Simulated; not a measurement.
# Debye temperature of layered SnSe₂ from its elastic constants by Voigt-Reuss-Hill averaging

I have computed elastic constants for SnSe₂ and want to know whether they fit the measured low-temperature heat capacity. The Debye temperature is the common currency: as T → 0 only long sound waves are excited, and the elastic constants fix their speeds. The awkward point is the structure. SnSe₂ consists of strongly bonded Se–Sn–Se layers held weakly to one another, and the usual recipe treats the solid as isotropic.

## What I start from

| quantity | symbol | value | unit | origin |
| --- | --- | --- | --- | --- |
| elastic constant C₁₁, ions relaxed, 0 K | C_11 | 103.6 | GPa | computed [1] |
| elastic constant C₁₂, ions relaxed, 0 K | C_12 | 26.83 | GPa | computed [1] |
| elastic constant C₁₃, ions relaxed, 0 K | C_13 | 6.020 | GPa | computed [1] |
| elastic constant C₃₃, ions relaxed, 0 K | C_33 | 13.68 | GPa | computed [1] |
| elastic constant C₄₄, ions relaxed, 0 K | C_44 | 4.902 | GPa | computed [1] |
| mean atomic mass | M̄ | 92.217 | u | tabulated atomic mass (natural abundance) |
| volume an atom | V_a | 27.782 | Å³ | computed [1] |

[1] Computed: unnamed code, DFT r2SCAN, scalar-relativistic, plane waves, PAW; PAW set soft_1.

Constants: u = 1.6605×10⁻²⁷ kg; ħ = 1.0546×10⁻³⁴ J s; k_B = 1.3806×10⁻²³ J/K; h = 6.6261×10⁻³⁴ J s.

The runs behind the computed values (settings):

| task | program | k mesh | cutoff | occupations | volume an atom (Å³) | gap on the mesh (eV) |
| --- | --- | --- | --- | --- | --- | --- |
| elastic | unnamed code | 12×12×6 | 500 eV | fixed | 27.782 | 1.02 |

The constants belong to a static lattice. A trigonal crystal of this class also has a constant C₁₄, which I set to zero. It leaves the Voigt moduli unchanged and lowers the Reuss shear modulus; the full calculation shows that it is very small here and that this lowering is negligible.

## Two averages over grain orientation

Hooke's law, σ = Cε, has six independent strain patterns. In an isotropic solid one has stiffness 3K and five have 2G, so the stiffnesses sum to 3K + 10G and their inverses to 1/(3K) + 5/(2G). Rotating a grain changes neither sum.

**Uniform strain (Voigt).** Here I average stiffnesses. Equal strain along all axes gives

K_V = [2(C₁₁ + C₁₂) + 4C₁₃ + C₃₃]/9

The crystal's stiffness sum is 2C₁₁ + C₃₃ + 4C₄₄ + 2C₆₆, with C₆₆ = (C₁₁ − C₁₂)/2. Equating it to 3K_V + 10G_V gives

G_V = (M + 3C₁₁ − 3C₁₂ + 12C₄₄ + 6C₆₆)/30

M = C₁₁ + C₁₂ + 2C₃₃ − 4C₁₃

**Uniform stress (Reuss).** Here I average compliances. Under pressure p, with strain e along both in-plane axes and f along c,

(C₁₁ + C₁₂)e + C₁₃f = −p

2C₁₃e + C₃₃f = −p

Solving for the volume change gives 2e + f = −pM/c², hence

K_R = c²/M, with c² = (C₁₁ + C₁₂)C₃₃ − 2C₁₃²

The crystal's inverse stiffnesses sum to (C₁₁ + C₁₂ + C₃₃)/c² + 1/(C₁₁ − C₁₂) + 1/C₄₄ + 1/(2C₆₆). Subtracting 1/(3K_R) leaves 5/(2G_R), and multiplying by 6 gives

15/G_R = 18K_V/c² + 6/(C₁₁ − C₁₂) + 6/C₄₄ + 3/C₆₆

Now the numbers:

C₆₆ = (103.6 − 26.83)/2 = 38.38 GPa

M = 103.6 + 26.83 + 2 × 13.68 − 4 × 6.020 = 133.7 GPa

c² = (103.6 + 26.83) × 13.68 − 2 × 6.020² = 1712 GPa²

K_V = [2 × (103.6 + 26.83) + 4 × 6.020 + 13.68]/9 = 33.18 GPa

K_R = 1712/133.7 = 12.80 GPa

G_V = (133.7 + 3 × 103.6 − 3 × 26.83 + 12 × 4.902 + 6 × 38.38)/30 = 21.77 GPa

G_R = 15/(18 × 33.18/1712 + 6/76.77 + 6/4.902 + 3/38.38) = 8.675 GPa

The true moduli of a random polycrystal lie between these bounds. Hill's choice is the midpoint, a convention rather than a derivation:

K = (33.18 + 12.80)/2 = 22.99 GPa

G = (21.77 + 8.675)/2 = 15.22 GPa

The Voigt shear modulus is roughly two and a half times the Reuss one, so the midpoint carries real doubt.

## From moduli to sound

In the isotropic substitute the displacement u obeys

ρ ∂²u/∂t² = (K + G/3)∇(∇·u) + G∇²u

A plane wave with u along its wavevector gives ρv_l² = K + 4G/3. The two with u across it give ρv_t² = G.

ρ = M̄/V_a = 92.217 × 1.6605×10⁻²⁷ kg/(27.782×10⁻³⁰ m³) = 5512 kg/m³

v_l = √[(22.99 + 4 × 15.22/3)×10⁹ Pa/(5512 kg/m³)] = 2802 m/s

v_t = √[15.22×10⁹ Pa/(5512 kg/m³)] = 1662 m/s

## Counting the modes

In a volume V, one branch has Vq³/(6π²) modes with wavevector below q. Putting q = ω/v, differentiating and summing the branches gives

g(ω) = (Vω²/2π²)(1/v_l³ + 2/v_t³) = 3Vω²/(2π²v_m³)

which defines v_m:

v_m = [(1/2802³ + 2/1662³)/3]^(−1/3) = 1841 m/s

Debye's approximation extends this ω² law up to a cutoff that holds all 3N modes:

∫₀^ω_D g(ω) dω = Vω_D³/(2π²v_m³) = 3N

With V/N = V_a, this gives ω_D = v_m q_D and q_D = (6π²/V_a)^(1/3). Then k_BΘ_D = ħω_D, and

ħv_m/k_B = 1.0546×10⁻³⁴ × 1841/(1.3806×10⁻²³) = 1.406×10⁻⁸ K m

6π²/V_a = 6π²/(27.782×10⁻³⁰ m³) = 2.132×10³⁰ m⁻³

Θ_D = 1.406×10⁻⁸ × (2.132×10³⁰)^(1/3) = 181.0 K

## Does the isotropic average hold for a layered crystal?

Heat capacity needs the average of v⁻³ over directions in the crystal, which favours slow waves. I can bound it without solving the full wave problem. For a wave at angle θ to the c axis, the slowest branch cannot be stiffer than a trial motion along c:

ρv₁² ≤ C₄₄ sin²θ + C₃₃ cos²θ

C₁₄ does not enter this expression. With x = cos θ, the average over directions is

⟨v₁⁻³⟩ ≥ ρ^(3/2) ∫₀¹ [C₄₄ + (C₃₃ − C₄₄)x²]^(−3/2) dx = ρ^(3/2)/(C₄₄√C₃₃)

The other two branches only add to the sum, so the true mean velocity obeys

v³ ≤ 3C₄₄√C₃₃/ρ^(3/2)

In round numbers this is v ≤ 1600 m/s, or a Debye temperature of at most about 160 K. For these constants Hill's average is therefore too high by more than a tenth.

## Against the measurement

| quantity | model | reference value | unit | model less reference |
| --- | --- | --- | --- | --- |
| Debye temperature, against measurement (from the T^3 heat capacity coefficient, parent compound) | 181.0 | 180 (a) | K | +1.0 (+0.6 %) |

(a) Measured: "Spacing Dependent and Doping Independent Superconductivity in Intercalated 1T Two Dimensional SnSe2" (2019, arXiv:1903.08036); low-temperature heat capacity; parent compound; derived from the fitted T^3 heat capacity coefficient, counting all atoms in the formula unit.

The reference comes from the T³ heat capacity and counts all atoms, as I do, so the two numbers mean the same thing. They agree, but the agreement is partly luck: treated with their proper anisotropy, the same elastic constants give a Debye temperature clearly below the measurement. So the constants themselves do not fit the measured heat capacity.

The likely compensating error is in the constants. r2SCAN lacks long-range dispersion, which contributes much of the attraction between the layers, so I expect C₃₃ and C₄₄ to be too small. The bound grows as the square root of a common factor on both. Lifting it from 160 K to the measured value takes an increase of rather more than a quarter, and the full average would need more still. The sign is argued; that this cause supplies the whole amount is my conjecture.

## Using the number

I would use Θ_D to choose a sample mass for calorimetry at a few kelvin. The modes excited at temperature T number about N(T/Θ_D)³, each with energy near k_BT, so the lattice heat capacity goes as (T/Θ_D)³. An error of 10 % in Θ_D becomes about 30 % in heat capacity, which is tolerable for choosing a mass but not for subtracting the lattice part to isolate a small electronic term. That subtraction needs the T³ coefficient fitted on the sample itself.

For SnSe₂ I would take the measured value. For an unmeasured layered relative I would work out the slow-branch bound beside Hill's result, and trust the bound where the two conflict, as far as the interlayer constants themselves can be trusted.

Measured cost of this study's runs, whether or not they are used above (r2SCAN, SnSe2, 3 atoms, k-mesh 12×12×6, cutoff 500 eV), all on 8 threads of Arm Neoverse V2, shared host:

| run | wall time |
| --- | --- |
| cell relaxation | 32 s |
| elastic constants | 2.5 min |

[Starting structures of one or more of these runs were taken from the Crystallography Open Database.]
